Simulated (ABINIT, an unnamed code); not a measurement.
**SnS2 (Berndtite-2T): one start, several treatments of the self-energy**

How much does the gap of SnS2 (Berndtite-2T) depend on the approximation to the self-energy?

Program: ABINIT 10.8.3. Level of theory: PBE and many-body steps on it, plane waves. Results are calculated unless marked as measured.

Report form: the programs' logs are mostly left out.

The database entry behind the starting cell differs from later determinations by our own check (c about 0.5 % short), so it need not match the best structure at ambient conditions.

### Step 1. Set-up

It takes space group P-3m1 (No. 164, trigonal). Conventional cell: a = 3.639 Å, b = 3.639 Å, c = 5.868 Å, α = 90.00°, β = 90.00°, γ = 120.00°. Nearest to Sn lie 6 S at 2.56 Å. Nearest to S lie 3 Sn at 2.56 Å. Farther neighbours and most contacts between anions are not listed.

The cell and positions come from the Crystallography Open Database and are kept as given unless a step says otherwise.

### Step 2. Empty states on the mesh, 3×3×4 mesh, 457 bands

This step: ABINIT 10.8.3; DFT, PBE, plane waves, norm-conserving pseudopotentials.

The sums over transitions need many empty states on a uniform mesh; this step solves for them.

Input file run.abi:

```
acell 3*1.0 Angstrom
rprim 
  3.639000000016 -0.000000000004 0.000000000000
  -1.819500000005 3.151466444388 0.000000000000
  0.000000000000 0.000000000000 5.868000000000
ntypat 2
znucl 50 16
natom 3
typat 1 2 2
xred 
  0.000000000000 0.000000000000 0.000000000000
  0.333333333333 0.666666666667 0.250000000000
  0.666666666667 0.333333333333 0.750000000000
pp_dirpath "pseudos"
pseudos "Sn.upf, S.upf"
ecut 38
ngkpt 3 3 4
nshiftk 1
shiftk 0 0 0
kptopt 1
chksymbreak 0
irdden 1
istwfk *1
nband 457
prtvol 0
optdriver 6
gwr_task "HDIAGO"
paral_kgb 0
occopt 1
indata_prefix "in"
outdata_prefix "out"
tmpdata_prefix "tmp"
```

On the command line:

```sh
$ OMP_NUM_THREADS=1 mpirun -n 8 abinit run.abi > log
```

Elapsed: 3.1 min, on 8 MPI ranks of Arm Neoverse V1, shared host; peak memory 12 GiB.

This step gave:

```yaml
gap: 1.733 eV
k_of_the_valence_top: 0, 0, 0
k_of_the_conduction_bottom: -0.3333, 0, 0.25
least_direct_gap: 1.967 eV
k_points_computed: 10
lowest_point_of_the_top_converged_band_above_the_valence_top: 188.3102 eV
```

On this mesh the gap is 1.733 eV.

The density comes from a self-consistent run that is not shown.

### Step 3. Screening, 3×3×4 mesh, 193 bands, screening to 176.9 eV

The RPA dielectric matrix is built and inverted for each q.

This step: RPA screening on PBE, plane waves, norm-conserving pseudopotentials.

run.abi: that of step 2 with these lines changed.

```diff
@@ -21,10 +21,11 @@
 chksymbreak 0
-irdden 1
 istwfk *1
-nband 457
-prtvol 0
-optdriver 6
-gwr_task "HDIAGO"
-paral_kgb 0
 occopt 1
+irdwfk 1
+optdriver 3
+nband 193
+ecuteps 6.5
+inclvkb 2
+awtr 1
+symchi 1
 indata_prefix "in"
```

The job ended after 74 s (8 MPI ranks; peak memory 2.2 GiB).

This step gave:

```yaml
eps_infinity_with_local_fields_on_this_mesh_along_the_program_s_q_direction: 10.85
the_same_without_local_fields: 12.63
plasma_frequency: 26.39 eV
plane_waves_in_the_screening_matrix: 373
```

Local fields lower ε∞ by 14 %. On a Γ-centred mesh this coarse the value itself is usually too large, while a short band sum pulls it down.

### Step 4. G0W0, Godby-Needs plasmon pole

The self-energy is evaluated for the states that the input lists, and the levels follow from it, in one-shot runs by the linearised quasiparticle equation.

This step: G0W0 on PBE, plane waves, norm-conserving pseudopotentials.

run.abi: that of step 3 with these lines changed.

```diff
@@ -24,8 +24,17 @@
 irdwfk 1
-optdriver 3
+optdriver 4
 nband 193
+gwcalctyp 0
+ecutsigx 38
+symsigma 1
+nkptgw 2
+kptgw 
+  0.0000000000 0.0000000000 0.0000000000
+  -0.3333333333 0.0000000000 0.2500000000
+bdgw 
+  15 19
+  16 19
 ecuteps 6.5
-inclvkb 2
-awtr 1
-symchi 1
+irdscr 1
+ppmodel 1
 indata_prefix "in"
```

Run time: 27 s. Hardware: 8 MPI ranks; peak memory 2.2 GiB.

This step gave:

| Property | Result |
| --- | --- |
| G0W0 gap on the points computed | 2.75 eV |
| starting gap on the mesh | 1.733 eV |
| k of the valence top | 0, 0, 0 |
| k of the conduction bottom | -0.3333, 0, 0.25 |
| Z at the valence top | 0.78 |
| Z at the conduction bottom | 0.803 |
| least direct G0W0 gap on the computed points | 2.989 eV |

The gap on the mesh goes from 1.73 eV to 2.75 eV, a correction of +1.02 eV.

### Step 5. G0W0, Engel-Farid plasmon pole

run.abi: that of step 4 with these lines changed.

```diff
@@ -38,3 +38,3 @@
 irdscr 1
-ppmodel 1
+ppmodel 4
 indata_prefix "in"
```

The job ended after 13 s (8 MPI ranks; peak memory 1.9 GiB).

Numbers from this step:

- G0W0 gap on the points computed: 2.758 eV
- starting gap on the mesh: 1.733 eV
- k of the valence top: 0, 0, 0
- k of the conduction bottom: -0.3333, 0, 0.25
- Z at the valence top: 0.784
- Z at the conduction bottom: 0.809
- least direct G0W0 gap on the computed points: 2.956 eV

Against G0W0 in ABINIT (3×3×4 mesh, 193 bands, screening to 176.9 eV, Godby-Needs plasmon pole), the gap moves by +0.008 eV.

### Step 6. G0W0, von der Linden-Horsch plasmon pole

run.abi: that of step 5 with these lines changed.

```diff
@@ -38,3 +38,3 @@
 irdscr 1
-ppmodel 4
+ppmodel 3
 indata_prefix "in"
```

The job ended after 13 s (8 MPI ranks; peak memory 1.9 GiB).

Numbers from this step:

| Item | Value |
| --- | --- |
| G0W0 gap on the points computed | 2.845 eV |
| starting gap on the mesh | 1.733 eV |
| k of the valence top | 0, 0, 0 |
| k of the conduction bottom | -0.3333, 0, 0.25 |
| least direct G0W0 gap on the computed points | 3.078 eV |

Against G0W0 in ABINIT (3×3×4 mesh, 193 bands, screening to 176.9 eV, Godby-Needs plasmon pole), the gap moves by +0.095 eV.

### Step 7. One-shot Hartree-Fock

This step: one-shot Hartree-Fock on PBE, plane waves, norm-conserving pseudopotentials.

run.abi: that of step 6 with these lines changed.

```diff
@@ -25,4 +25,4 @@
 optdriver 4
-nband 193
-gwcalctyp 0
+nband 21
+gwcalctyp 5
 ecutsigx 38
@@ -36,5 +36,4 @@
   16 19
-ecuteps 6.5
-irdscr 1
-ppmodel 3
+ixc_sigma 40
+fftgw 31
 indata_prefix "in"
```

Run time: 3.2 s. Hardware: 8 MPI ranks; peak memory 1 GiB; 25 s of CPU time.

This step gave:

* quasiparticle gap on the points computed: 7.653 eV
* starting gap on the mesh: 1.733 eV
* k of the valence top: 0, 0, 0
* k of the conduction bottom: -0.3333, 0, 0.25
* least direct quasiparticle gap on the computed points: 8.068 eV

Against G0W0 in ABINIT (3×3×4 mesh, 193 bands, screening to 176.9 eV, Godby-Needs plasmon pole), the gap moves by +4.903 eV.

### Step 8. Side by side

Times are wall times on 8 MPI ranks of Arm Neoverse V1, shared host, good to a factor of about two. A run's time includes the screening step that it read.

```csv
run,mesh,bands,screening cutoff (eV),DFT gap (eV),gap on the mesh (eV),direct (eV),ε∞ used,time
"G0W0, Godby-Needs plasmon pole",3×3×4,193,176.9,1.733,2.750,2.989,10.85,1.7 min
"G0W0, Engel-Farid plasmon pole",3×3×4,193,176.9,1.733,2.758,2.956,10.85,87 s
"G0W0, von der Linden-Horsch plasmon pole",3×3×4,193,176.9,1.733,2.845,3.078,10.85,87 s
one-shot Hartree-Fock,3×3×4,-,-,1.733,7.653,8.068,-,3.2 s
```

### Step 9. Summary of results

* G0W0, Godby-Needs plasmon pole: 2.750 eV
* G0W0, Engel-Farid plasmon pole: 2.758 eV
* G0W0, von der Linden-Horsch plasmon pole: 2.845 eV
* one-shot Hartree-Fock: 7.653 eV
* known limits: not at the basis limit; no spin-orbit coupling; coarse k mesh

In words: G0W0, Engel-Farid plasmon pole: +0.008 eV against G0W0, Godby-Needs plasmon pole. G0W0, von der Linden-Horsch plasmon pole: +0.095 eV against G0W0, Godby-Needs plasmon pole. One-shot Hartree-Fock: +4.903 eV against G0W0, Godby-Needs plasmon pole. Bare exchange alone opens the gap to 7.65 eV; against G0W0, correlation takes back 4.90 eV. Bands and cutoff are finite, so the gap is not at the basis limit. The miss can reach some tenths of an eV and take either sign; the mesh is an error of its own. In the G0W0 runs levels were corrected at 2 k points alone, so a gap called «on the mesh» is the least over those, and an edge elsewhere would be missed. A denser mesh or path gives a starting gap of 1.42 eV: the GW mesh misses a band edge, so its gaps are not the fundamental one. The 3×3×4 mesh is coarse for this cell, which bears on the long-range parts of exchange and screening. The many-body steps are scalar-relativistic: spin-orbit coupling is not in them.

[Paths, hosts, dates, memory and timing lines, banners, echoed tables and standing remarks are left out of the program output.]

[Logs are printed without paths, hosts, clocks, repeated set-up lines and the standing remarks that a program may print on its own settings, such as how far it seeks lower states.]

[Runs of the session that timed out or met a known fault of the program may be left out.]

[Hosts, paths, dates, database ids (printed as entryN), source tags and the programs' standing remarks are cut or masked in the printed files.]

[G0W0 gaps are taken among the corrected bands and points alone; a level outside them can change the order at an edge.]

[Where the unnamed code stands beside ABINIT at settings called matched, ABINIT's density can come from a denser mesh and the files from another edition; pairs whose starting gaps differed by over 0.03 eV were left out, so agreement reads better than it is.]
